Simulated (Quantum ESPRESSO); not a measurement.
# KMnAs: which magnetic order is lowest, part 3 of 3

Aim: find out which collinear order of KMnAs costs least.

Quantum ESPRESSO 7.5; LDA; plane waves with GBRV 1.5 LDA potentials, no spin-orbit coupling.

So far, absolute magnetization (μB): step 2 (run 1, typed as ferro ++) 7.96; step 3 (run 2, typed as antiferro +−) 7.94; step 6 (the lowest state again, with its states saved) 7.94.

## (7) Another way to count moments

Level of this step: LDA; plane waves with GBRV 1.5 LDA potentials, no spin-orbit coupling, projections on orthogonalised atomic orbitals (Quantum ESPRESSO).

projwfc.x projects the saved states on orthogonalised atomic orbitals of the pseudopotential files.

The program printed:

```text
[banner, memory and clock lines left out]
Program PROJWFC v.7.5 starts

     [... lines left out ...]
     IMPORTANT: XC functional enforced from input :
     Exchange-correlation= PZ
                           (   1   1   0   0   0   0   0)
     Any further DFT definition will be discarded
     Please, verify this is what you really want

     G-vector sticks info

     Check: negative core charge=   -0.000018

     negative rho (up, down):  2.148E-05 0.000E+00

     Gaussian broadening (read from input): ngauss,degauss=   0    0.010000

     Calling projwave ....

  Problem Sizes
  natomwfc =           50
  nbnd     =           43
  nkstot   =           80
  npwx     =         4438
  nkb      =          108

     Atomic states used for projection
     (read from pseudopotential files):

     state #   1: atom   1 (K  ), wfc  1 (l=0 m= 1)
     state #   2: atom   1 (K  ), wfc  2 (l=1 m= 1)
     state #   3: atom   1 (K  ), wfc  2 (l=1 m= 2)
     state #   4: atom   1 (K  ), wfc  2 (l=1 m= 3)
     state #   5: atom   1 (K  ), wfc  3 (l=0 m= 1)
     state #   6: atom   1 (K  ), wfc  4 (l=1 m= 1)
     state #   7: atom   1 (K  ), wfc  4 (l=1 m= 2)
     state #   8: atom   1 (K  ), wfc  4 (l=1 m= 3)
     state #   9: atom   2 (K  ), wfc  1 (l=0 m= 1)
     state #  10: atom   2 (K  ), wfc  2 (l=1 m= 1)
     state #  11: atom   2 (K  ), wfc  2 (l=1 m= 2)
     state #  12: atom   2 (K  ), wfc  2 (l=1 m= 3)
     state #  13: atom   2 (K  ), wfc  3 (l=0 m= 1)
     state #  14: atom   2 (K  ), wfc  4 (l=1 m= 1)
     state #  15: atom   2 (K  ), wfc  4 (l=1 m= 2)
     state #  16: atom   2 (K  ), wfc  4 (l=1 m= 3)
     state #  17: atom   3 (Mn1), wfc  1 (l=0 m= 1)
     state #  18: atom   3 (Mn1), wfc  2 (l=1 m= 1)
     state #  19: atom   3 (Mn1), wfc  2 (l=1 m= 2)
     state #  20: atom   3 (Mn1), wfc  2 (l=1 m= 3)
     state #  21: atom   3 (Mn1), wfc  3 (l=0 m= 1)
     state #  22: atom   3 (Mn1), wfc  4 (l=2 m= 1)
     state #  23: atom   3 (Mn1), wfc  4 (l=2 m= 2)
     state #  24: atom   3 (Mn1), wfc  4 (l=2 m= 3)
     state #  25: atom   3 (Mn1), wfc  4 (l=2 m= 4)
     state #  26: atom   3 (Mn1), wfc  4 (l=2 m= 5)
     state #  27: atom   3 (Mn1), wfc  5 (l=1 m= 1)
     state #  28: atom   3 (Mn1), wfc  5 (l=1 m= 2)
     state #  29: atom   3 (Mn1), wfc  5 (l=1 m= 3)
     state #  30: atom   4 (Mn2), wfc  1 (l=0 m= 1)
     state #  31: atom   4 (Mn2), wfc  2 (l=1 m= 1)
     state #  32: atom   4 (Mn2), wfc  2 (l=1 m= 2)
     state #  33: atom   4 (Mn2), wfc  2 (l=1 m= 3)
     state #  34: atom   4 (Mn2), wfc  3 (l=0 m= 1)
     state #  35: atom   4 (Mn2), wfc  4 (l=2 m= 1)
     state #  36: atom   4 (Mn2), wfc  4 (l=2 m= 2)
     state #  37: atom   4 (Mn2), wfc  4 (l=2 m= 3)
     state #  38: atom   4 (Mn2), wfc  4 (l=2 m= 4)
     state #  39: atom   4 (Mn2), wfc  4 (l=2 m= 5)
     state #  40: atom   4 (Mn2), wfc  5 (l=1 m= 1)
     state #  41: atom   4 (Mn2), wfc  5 (l=1 m= 2)
     state #  42: atom   4 (Mn2), wfc  5 (l=1 m= 3)
     state #  43: atom   5 (As ), wfc  1 (l=0 m= 1)
     state #  44: atom   5 (As ), wfc  2 (l=1 m= 1)
     state #  45: atom   5 (As ), wfc  2 (l=1 m= 2)
     state #  46: atom   5 (As ), wfc  2 (l=1 m= 3)
     state #  47: atom   6 (As ), wfc  1 (l=0 m= 1)
     state #  48: atom   6 (As ), wfc  2 (l=1 m= 1)
     state #  49: atom   6 (As ), wfc  2 (l=1 m= 2)
     state #  50: atom   6 (As ), wfc  2 (l=1 m= 3)

 [... projections of the bands left out ...]

Lowdin Charges:

     Atom #   1: total charge =   8.7391, s =  2.1311, p =  6.6080, d =  0.0000,
                 spin up      =   4.3695, s =  1.0656,
                 spin up      =   4.3695, p =  3.3040, pz=  1.1071, px=  1.1005, py=  1.0964,
                 spin up      =   4.3695, d =  0.0000, dz2=  0.0000, dxz=  0.0000, dyz=  0.0000, dx2-y2=  0.0000, dxy=  0.0000,
                 spin down    =   4.3695, s =  1.0656,
                 spin down    =   4.3695, p =  3.3040, pz=  1.1071, px=  1.0964, py=  1.1005,
                 spin down    =   4.3695, d =  0.0000, dz2=  0.0000, dxz=  0.0000, dyz=  0.0000, dx2-y2=  0.0000, dxy=  0.0000,
                 polarization =   0.0000, s = -0.0000, p =  0.0000, d =  0.0000,
     Atom #   2: total charge =   8.7391, s =  2.1311, p =  6.6080, d =  0.0000,
                 spin up      =   4.3695, s =  1.0656,
                 spin up      =   4.3695, p =  3.3040, pz=  1.1071, px=  1.0964, py=  1.1005,
                 spin up      =   4.3695, d =  0.0000, dz2=  0.0000, dxz=  0.0000, dyz=  0.0000, dx2-y2=  0.0000, dxy=  0.0000,
                 spin down    =   4.3695, s =  1.0656,
                 spin down    =   4.3695, p =  3.3040, pz=  1.1071, px=  1.1005, py=  1.0964,
                 spin down    =   4.3695, d =  0.0000, dz2=  0.0000, dxz=  0.0000, dyz=  0.0000, dx2-y2=  0.0000, dxy=  0.0000,
                 polarization =   0.0000, s = -0.0000, p =  0.0000, d =  0.0000,
     Atom #   3: total charge =  15.2749, s =  2.4193, p =  7.2557, d =  5.5999,
                 spin up      =   9.6472, s =  1.2427,
                 spin up      =   9.6472, p =  3.7081, pz=  1.2366, px=  1.2357, py=  1.2357,
                 spin up      =   9.6472, d =  4.6963, dz2=  0.9612, dxz=  0.9389, dyz=  0.9389, dx2-y2=  0.9443, dxy=  0.9130,
                 spin down    =   5.6277, s =  1.1766,
                 spin down    =   5.6277, p =  3.5476, pz=  1.1740, px=  1.1868, py=  1.1868,
                 spin down    =   5.6277, d =  0.9035, dz2=  0.1017, dxz=  0.2052, dyz=  0.2052, dx2-y2=  0.2055, dxy=  0.1860,
                 polarization =   4.0194, s =  0.0661, p =  0.1605, d =  3.7928,
     Atom #   4: total charge =  15.2749, s =  2.4193, p =  7.2557, d =  5.5999,
                 spin up      =   5.6277, s =  1.1766,
                 spin up      =   5.6277, p =  3.5476, pz=  1.1740, px=  1.1868, py=  1.1868,
                 spin up      =   5.6277, d =  0.9035, dz2=  0.1017, dxz=  0.2052, dyz=  0.2052, dx2-y2=  0.2055, dxy=  0.1860,
                 spin down    =   9.6472, s =  1.2427,
                 spin down    =   9.6472, p =  3.7081, pz=  1.2366, px=  1.2357, py=  1.2357,
                 spin down    =   9.6472, d =  4.6963, dz2=  0.9612, dxz=  0.9389, dyz=  0.9389, dx2-y2=  0.9443, dxy=  0.9130,
                 polarization =  -4.0195, s = -0.0661, p = -0.1605, d = -3.7928,
     Atom #   5: total charge =   4.9102, s =  1.3600, p =  3.5503, d =  0.0000,
                 spin up      =   2.4551, s =  0.6800,
                 spin up      =   2.4551, p =  1.7751, pz=  0.6120, px=  0.6096, py=  0.5535,
                 spin up      =   2.4551, d =  0.0000, dz2=  0.0000, dxz=  0.0000, dyz=  0.0000, dx2-y2=  0.0000, dxy=  0.0000,
                 spin down    =   2.4551, s =  0.6800,
                 spin down    =   2.4551, p =  1.7751, pz=  0.6120, px=  0.5535, py=  0.6096,
                 spin down    =   2.4551, d =  0.0000, dz2=  0.0000, dxz=  0.0000, dyz=  0.0000, dx2-y2=  0.0000, dxy=  0.0000,
                 polarization =   0.0000, s =  0.0000, p =  0.0000, d =  0.0000,
     Atom #   6: total charge =   4.9102, s =  1.3600, p =  3.5503, d =  0.0000,
                 spin up      =   2.4551, s =  0.6800,
                 spin up      =   2.4551, p =  1.7751, pz=  0.6120, px=  0.5535, py=  0.6096,
                 spin up      =   2.4551, d =  0.0000, dz2=  0.0000, dxz=  0.0000, dyz=  0.0000, dx2-y2=  0.0000, dxy=  0.0000,
                 spin down    =   2.4551, s =  0.6800,
                 spin down    =   2.4551, p =  1.7751, pz=  0.6120, px=  0.6096, py=  0.5535,
                 spin down    =   2.4551, d =  0.0000, dz2=  0.0000, dxz=  0.0000, dyz=  0.0000, dx2-y2=  0.0000, dxy=  0.0000,
                 polarization =   0.0000, s =  0.0000, p =  0.0000, d =  0.0000,
     Spilling Parameter:   0.0026
```

It took 2.8 s on 4 MPI ranks of Arm Neoverse V2, shared host; peak memory 0.34 GiB.

```
atom  moment in the sphere (μB)  Löwdin moment (μB)  Löwdin charge (e)
  K1                      0.000               0.000              8.739
  K2                      0.000               0.000              8.739
 Mn3                      3.557               4.019             15.275
 Mn4                     -3.557              -4.019             15.275
 As5                      0.000               0.000              4.910
 As6                      0.000               0.000              4.910
```

## (8) Results

```yaml
lowest_state_found: antiferromagnetic (from antiferro +-)
largest_site_moment: 3.56 μB
next_state_with_moments: ferromagnetic, 377 meV a seeded atom higher
state_without_moments: 971 meV a seeded atom higher
```

What this shows: The largest moment reads 3.56 μB in the sphere and 4.02 μB by Löwdin projection; a site moment hangs on how space is shared out. Only these 3 starts were compared; other wavevectors, canted and longer-period orders were not. Energies are free energies at an electronic temperature of 1160 K, which lowers moments and differences where the moments are itinerant.

[Logs and program files are shortened in this print: banners, set-up blocks, solver, clock and traceback lines can be left out without a mark of their own.]

[Logs are printed without paths, hosts, clocks, repeated set-up lines and the standing remarks that a program may print on its own settings, such as how far it seeks lower states.]

[Hosts, paths, dates, database ids (printed as entryN), source tags and the programs' standing remarks are cut or masked in the printed files.]

[Where a cell is said to come from a database of computed structures, the database is the Materials Project.]
